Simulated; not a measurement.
**NaBi (P4/mmm): phonon-mediated transition temperature**

Aim: the phonon-mediated transition temperature of NaBi (P4/mmm) at ambient pressure, over a range of μ*. The cell shown first is a relaxed one, from steps not shown here.

Calculated with an electronic-structure code; DFT PBEsol, scalar-relativistic, plane waves, PseudoDojo norm-conserving pseudopotentials, in the first sound run; inputs show where later runs differ.

**Measured values to reproduce.**

For NaBi (NaBi impurity intergrown in melt-grown Na3Bi crystals), “Bulk crystal growth and electronic characterization of the 3D Dirac Semimetal Na3Bi” (2015, arxiv:1502.03547) gives, by low temperature resistivity: superconducting transition temperature (approximate resistive transition attributed to NaBi intergrowth) 2 K.

Report form: the programs' logs are mostly left out.

**1. The cell after earlier relaxation steps**

Symmetry: P4/mmm, No. 123, tetragonal system. Conventional cell: a = 3.380 Å, b = 3.380 Å, c = 4.841 Å, α = 90.00°, β = 90.00°, γ = 90.00°. Nearest to Na lie 4 Na at 3.38 Å and 8 Bi at 3.40 Å. Bi has 4 Bi at 3.38 Å and 8 Na at 3.40 Å nearest. Farther neighbours are not listed.

**2. Electron–phonon run: PseudoDojo files**

The run that gives the couplings also evaluates McMillan's and Allen and Dynes's formulas and, where asked, the Eliashberg equations, over a range of μ*.

The input, input.yaml:

```yaml
crystal:
  lattice:
    - [3.3802750217, 0.0, 0.0]
    - [0.0, 3.3802750217, 0.0]
    - [0.0, 0.0, 4.8406804209]
  atoms:
    - { symbol: Na, position: [0.5, 0.5, 0.5] }
    - { symbol: Bi, position: [0.0, 0.0, 0.0] }
kpoints:
  mp_grid: { grid: [6, 6, 4] }
hamiltonian:
  xc: pbesol
  pseudopotentials: { kind: nc, accuracy: standard }
scf:
  occupations: { method: methfessel_paxton, width: 0.2 }
output:
  eigenvalues: true
phonons:
  method: dfpt
  qmesh: [2, 2, 2]
  temperatures: { t_max: 1000, t_step: 50 }
  qpath:
    path:
      - [[0.0, 0.0, 0.0], [0.0, 0.5, 0.0], [0.5, 0.5, 0.0], [0.0, 0.0, 0.0], [0.0, 0.0, 0.5], [0.0, 0.5, 0.5], [0.5, 0.5, 0.5], [0.0, 0.0, 0.5]]
      - [[0.0, 0.5, 0.0], [0.0, 0.5, 0.5]]
      - [[0.5, 0.5, 0.0], [0.5, 0.5, 0.5]]
    npoints: 10
  electrical_resistivity:
    mesh: [12, 12, 8]
    temperatures: [20.0, 50.0, 80.0, 100.0, 150.0, 200.0, 273.0, 300.0, 400.0, 500.0, 600.0, 800.0]
  superconductivity: { mesh: [12, 12, 8], eliashberg_equations: false }
```

On the command line:

```sh
$ dft run input.yaml --threads 4 --pin off --max-ram 10240MiB --backend cpu --events-out ev --progress --plain --runs-dir out
```

Run time: 2.7 min. Hardware: 4 threads of Arm Neoverse V2, shared host; peak memory 1.9 GiB.

Numbers from this step:

```
volume per atom                                                                : 27.66 Å³
metallic on mesh                                                               : yes
gap on the k-mesh                                                              : 0 eV
zero point energy                                                              : 0.03365 eV/cell
share of imaginary modes in the plain interpolation between solved wavevectors : 0
highest frequency, solved or plainly interpolated                              : 174.6 cm⁻¹
Debye temperature (second moment)                                              : 193 K
resistivity at 300 K                                                           : 31.8 μΩ cm, mean of the axes
coupling constant λ                                                            : 0.6875
density of states at the Fermi level                                           : 0.3465 states/eV a spin and cell
log mean phonon energy ħω_log                                                  : 5.647 meV
transport coupling constant λ_tr                                               : 0.9881, 0.9881, 0.5809 (xx, yy, zz)
Drude plasma energy                                                            : 7.963, 7.963, 3.352 eV (xx, yy, zz)
resistivity times mean free path                                               : 10.61, 10.61, 32.98 × 10⁻¹⁶ Ω m² (xx, yy, zz)
second-moment phonon energy ħω₂                                                : 6.626 meV
coupling λ by branch                                                           : 0.201, 0.182, 0.272, 0.00716, 0.0134, 0.0124 (branches by rank of frequency)
```

Transition temperatures:

| μ* | McMillan Tc (K) | Allen–Dynes Tc (K) |
| --- | --- | --- |
| 0.08 | 2.56 | 2.66 |
| 0.1 | 2.18 | 2.26 |
| 0.12 | 1.83 | 1.89 |
| 0.13 | 1.66 | 1.71 |
| 0.14 | 1.5 | 1.54 |
| 0.16 | 1.2 | 1.23 |
| 0.2 | 0.696 | 0.713 |

**3. Resistivity: finite displacements**

Finite displacements in a supercell are the other road to force constants and couplings; here with the base functional.

This step: DFT PBEsol, scalar-relativistic, plane waves, PAW.

input.yaml, as its differences from that of step 2:

```diff
@@ -2,5 +2,5 @@
   lattice:
-    - [3.3802750217, 0.0, 0.0]
-    - [0.0, 3.3802750217, 0.0]
-    - [0.0, 0.0, 4.8406804209]
+    - [3.3814033219, 0.0, 0.0]
+    - [0.0, 3.3814033219, 0.0]
+    - [0.0, 0.0, 4.8413209225]
   atoms:
@@ -12,3 +12,2 @@
   xc: pbesol
-  pseudopotentials: { kind: nc, accuracy: standard }
 scf:
@@ -18,4 +17,4 @@
 phonons:
-  method: dfpt
-  qmesh: [2, 2, 2]
+  method: fd
+  supercell: [2, 2, 2]
   temperatures: { t_max: 1000, t_step: 50 }
```

Elapsed: 37 s, on 4 threads; peak memory 1.5 GiB.

Numbers from this step:

| Quantity | Value |
| --- | --- |
| volume per atom | 27.68 Å³ |
| zero point energy | 0.03360 eV/cell |
| highest frequency, solved or plainly interpolated | 174.4 cm⁻¹ |
| resistivity at 300 K | 32.16 μΩ cm, mean of the axes |
| coupling constant λ | 0.6975 |
| density of states at the Fermi level | 0.3453 states/eV a spin and cell |
| log mean phonon energy ħω_log | 5.615 meV |
| transport coupling constant λ_tr | 1.017, 1.017, 0.5831 (xx, yy, zz) |
| Drude plasma energy | 7.964, 7.964, 3.353 eV (xx, yy, zz) |
| resistivity times mean free path | 10.63, 10.63, 33.06 × 10⁻¹⁶ Ω m² (xx, yy, zz) |
| second-moment phonon energy ħω₂ | 6.584 meV |
| coupling λ by branch | 0.203, 0.19, 0.271, 0.00716, 0.0134, 0.0124 (branches by rank of frequency) |

Transition temperatures:

| μ* | McMillan Tc (K) | Allen–Dynes Tc (K) |
| --- | --- | --- |
| 0.08 | 2.63 | 2.73 |
| 0.1 | 2.25 | 2.33 |
| 0.12 | 1.89 | 1.95 |
| 0.13 | 1.72 | 1.77 |
| 0.14 | 1.56 | 1.6 |
| 0.16 | 1.25 | 1.29 |
| 0.2 | 0.74 | 0.759 |

**4. Electron–phonon run: spin–orbit coupling**

Spin–orbit coupling splits bands near the Fermi level of heavy elements; the run uses the base functional.

This step: DFT PBEsol, spin-orbit coupling, plane waves, PAW.

input.yaml, as its differences from that of step 3:

```diff
@@ -12,2 +12,3 @@
   xc: pbesol
+  pseudopotentials: { kind: paw_fr }
 scf:
@@ -16,5 +17,8 @@
   eigenvalues: true
+magnetization:
+  noncollinear: true
+  spin_orbit: true
 phonons:
-  method: fd
-  supercell: [2, 2, 2]
+  method: dfpt
+  qmesh: [2, 2, 2]
   temperatures: { t_max: 1000, t_step: 50 }
```

It took 2.9 min on 4 threads; peak memory 0.88 GiB.

Numbers from this step:

| Quantity | Value |
| --- | --- |
| zero point energy | 0.03287 eV/cell |
| highest frequency, solved or plainly interpolated | 171.2 cm⁻¹ |
| Debye temperature (second moment) | 188 K |
| resistivity at 300 K | 50.8 μΩ cm, mean of the axes |
| coupling constant λ | 0.7545 |
| density of states at the Fermi level | 0.333 states/eV a spin and cell |
| log mean phonon energy ħω_log | 5.503 meV |
| transport coupling constant λ_tr | 1.039, 1.039, 0.5596 (xx, yy, zz) |
| Drude plasma energy | 6.867, 6.867, 2.531 eV (xx, yy, zz) |
| resistivity times mean free path | 11.96, 11.96, 51.69 × 10⁻¹⁶ Ω m² (xx, yy, zz) |
| second-moment phonon energy ħω₂ | 6.266 meV |
| coupling λ by branch | 0.226, 0.216, 0.287, 0.00645, 0.0109, 0.00823 (branches by rank of frequency) |

Transition temperatures:

| μ* | McMillan Tc (K) | Allen–Dynes Tc (K) |
| --- | --- | --- |
| 0.08 | 3.03 | 3.17 |
| 0.1 | 2.64 | 2.75 |
| 0.12 | 2.27 | 2.35 |
| 0.13 | 2.09 | 2.16 |
| 0.14 | 1.92 | 1.98 |
| 0.16 | 1.59 | 1.64 |
| 0.2 | 1.02 | 1.04 |

The Eliashberg function α²F has structure finer than the step of the table below, so its rows give means over 0.5 meV, whole bins alone (the curve runs from 0.083 to 21.1 meV). Peaks (meV: height): α²F 5.22: 0.918, 6.22: 0.889; α²F tr 5.22: 1.09, 6.22: 1.23.

Table of Eliashberg function α²F by phonon energy; means over each step:

| phonon energy (meV) | α²F | α²F tr |
| --- | --- | --- |
| 0.5 | 1.8e-5 | 1.7e-5 |
| 1.0 | 5.4e-4 | 2.1e-4 |
| 1.5 | 0.00324 | 0.00137 |
| 2.0 | 0.00778 | 0.00373 |
| 2.5 | 0.0151 | 0.00863 |
| 3.0 | 0.0265 | 0.0182 |
| 3.5 | 0.0709 | 0.0666 |
| 4.0 | 0.228 | 0.221 |
| 4.5 | 0.309 | 0.300 |
| 5.0 | 0.607 | 0.657 |
| 5.5 | 0.800 | 0.978 |
| 6.0 | 0.851 | 1.13 |
| 6.5 | 0.636 | 0.888 |
| 7.0 | 0.277 | 0.353 |
| 7.5 | 0.110 | 0.135 |
| 8.0 | 0.0120 | 0.0184 |
| 8.5 | 0 | 0 |
| 9.0 | 0 | 0 |
| 9.5 | 0 | 0 |
| 10.0 | 5.5e-6 | 5.5e-6 |
| 10.5 | 7.0e-4 | 5.1e-4 |
| 11.0 | 0.00306 | 0.00242 |
| 11.5 | 0.00514 | 0.00421 |
| 12.0 | 0.00788 | 0.00682 |
| 12.5 | 0.0133 | 0.0104 |
| 13.0 | 0.0119 | 0.00891 |
| 13.5 | 0.0108 | 0.00924 |
| 14.0 | 0.0129 | 0.0108 |
| 14.5 | 0.0146 | 0.0123 |
| 15.0 | 0.0133 | 0.0108 |
| 15.5 | 0.0127 | 0.0104 |
| 16.0 | 0.0148 | 0.0123 |
| 16.5 | 0.0204 | 0.0176 |
| 17.0 | 0.0395 | 0.0369 |
| 17.5 | 0.0559 | 0.0551 |
| 18.0 | 0.0473 | 0.0450 |
| 18.5 | 0.0288 | 0.0259 |
| 19.0 | 0.0273 | 0.0215 |
| 19.5 | 0.0293 | 0.0237 |
| 20.0 | 0.0244 | 0.0210 |
| 20.5 | 0.0222 | 0.0175 |

Eliashberg function α²F against phonon energy; read off at these points:

| phonon energy (meV) | α²F | Na | Bi |
| --- | --- | --- | --- |
| 1.0 | 4.6e-4 | 5.3e-5 | 4.1e-4 |
| 2.0 | 0.00768 | 6.6e-4 | 0.00701 |
| 3.0 | 0.0263 | 0.00186 | 0.0244 |
| 4.0 | 0.241 | 0.00414 | 0.237 |
| 5.0 | 0.594 | 0.00999 | 0.584 |
| 5.2 | 0.885 | 0.0131 | 0.872 |
| 6.0 | 0.838 | 0.0148 | 0.823 |
| 6.2 | 0.883 | 0.0168 | 0.866 |
| 6.4 | 0.796 | 0.0242 | 0.772 |
| 7.0 | 0.271 | 0.0103 | 0.261 |
| 8.0 | 0.00357 | 2.4e-5 | 0.00352 |
| 9.0 | 0 | 0 | 0 |
| 10.0 | 0 | 0 | 0 |
| 11.0 | 0.00306 | 0.00306 | 1.0e-4 |
| 12.0 | 0.00747 | 0.00717 | 2.9e-4 |
| 13.0 | 0.0124 | 0.0118 | 6.0e-4 |
| 14.0 | 0.0128 | 0.0124 | 4.0e-4 |
| 15.0 | 0.0125 | 0.0121 | 3.0e-4 |
| 16.0 | 0.0147 | 0.0145 | 3.0e-4 |
| 17.0 | 0.0430 | 0.0423 | 7.0e-4 |
| 17.7 | 0.0635 | 0.0611 | 0.00243 |
| 18.0 | 0.0458 | 0.0435 | 0.00238 |
| 19.0 | 0.0274 | 0.0269 | 5.0e-4 |
| 20.0 | 0.0242 | 0.0239 | 2.9e-4 |
| 21.0 | 0.0134 | 0.0134 | 8.3e-5 |

**5. Summary of results**

```yaml
meshes: q 2×2×2, k 6×6×4, scattering 12×12×8
coupling_constant_lambda: 0.754
log_mean_phonon_energy_omega_log: 5.50 meV
allen_dynes_tc_at_mu_star_0p1: 2.75 K
allen_dynes_tc_at_mu_star_0p13: 2.16 K
```

In words: In the last run (PBEsol, spin–orbit coupling, q 2×2×2, k 6×6×4, scattering 12×12×8), with λ = 0.75 and ħω_log = 5.50 meV, Tc at μ* = 0.13 is 2.1 K by McMillan's formula and 2.2 K by Allen and Dynes's. Allen and Dynes's formula meets the measured 2 K at μ* near 0.14. Raising μ* from 0.10 to 0.16 lowers the Allen–Dynes value from 2.8 to 1.6 K. By the run's own test λ is not converged in the fine mesh: it moves by 7 % between the two finest. The run's transport test calls it not converged in the mesh; ρ(300 K) moves by 4 % in the component that moves most. λ of these runs moves by 2 to 7 % between their two finest meshes, and Tc by more, so small gaps between the runs or to the measured value rank nothing. These meshes are coarse. Over the runs, λ takes the values 0.688, 0.698 and 0.754, in the order shown. μ* is a typed number, phonons are harmonic, and spin fluctuations are left out; at μ* = 0.13 McMillan's formula turns 1 % in λ into about 2.6 % in Tc.

Calculation against experiment:

```
                                                   quantity  measured  Allen–Dynes, PBEsol, q 2×2×2, fine 12×12×8, PseudoDojo files  Allen–Dynes, PBEsol, q 2×2×2, fine 12×12×8, displacements  Allen–Dynes, PBEsol SOC, q 2×2×2, fine 12×12×8
superconducting transition temperature (μ* = 0.13) (kelvin)         2                                                1.71 (-14.5 %)                                             1.77 (-11.5 %)                                   2.16 (+8.0 %)
```

Measured values from arxiv:1502.03547 (2015).

How well it matches: For the superconducting transition temperature, of the levels listed nearest comes Allen–Dynes, PBEsol SOC, q 2×2×2, fine 12×12×8 (+8.0 %, fair agreement) and farthest Allen–Dynes, PBEsol, q 2×2×2, fine 12×12×8, PseudoDojo files (-14.5 %, fair agreement). Limits of convergence are named above.

[Logs are printed without paths, hosts, clocks, repeated set-up lines and the standing remarks that a program may print on its own settings, such as how far it seeks lower states.]

[Hosts, paths, dates, database ids (printed as entryN), source tags and the programs' standing remarks are cut or masked in the printed files.]
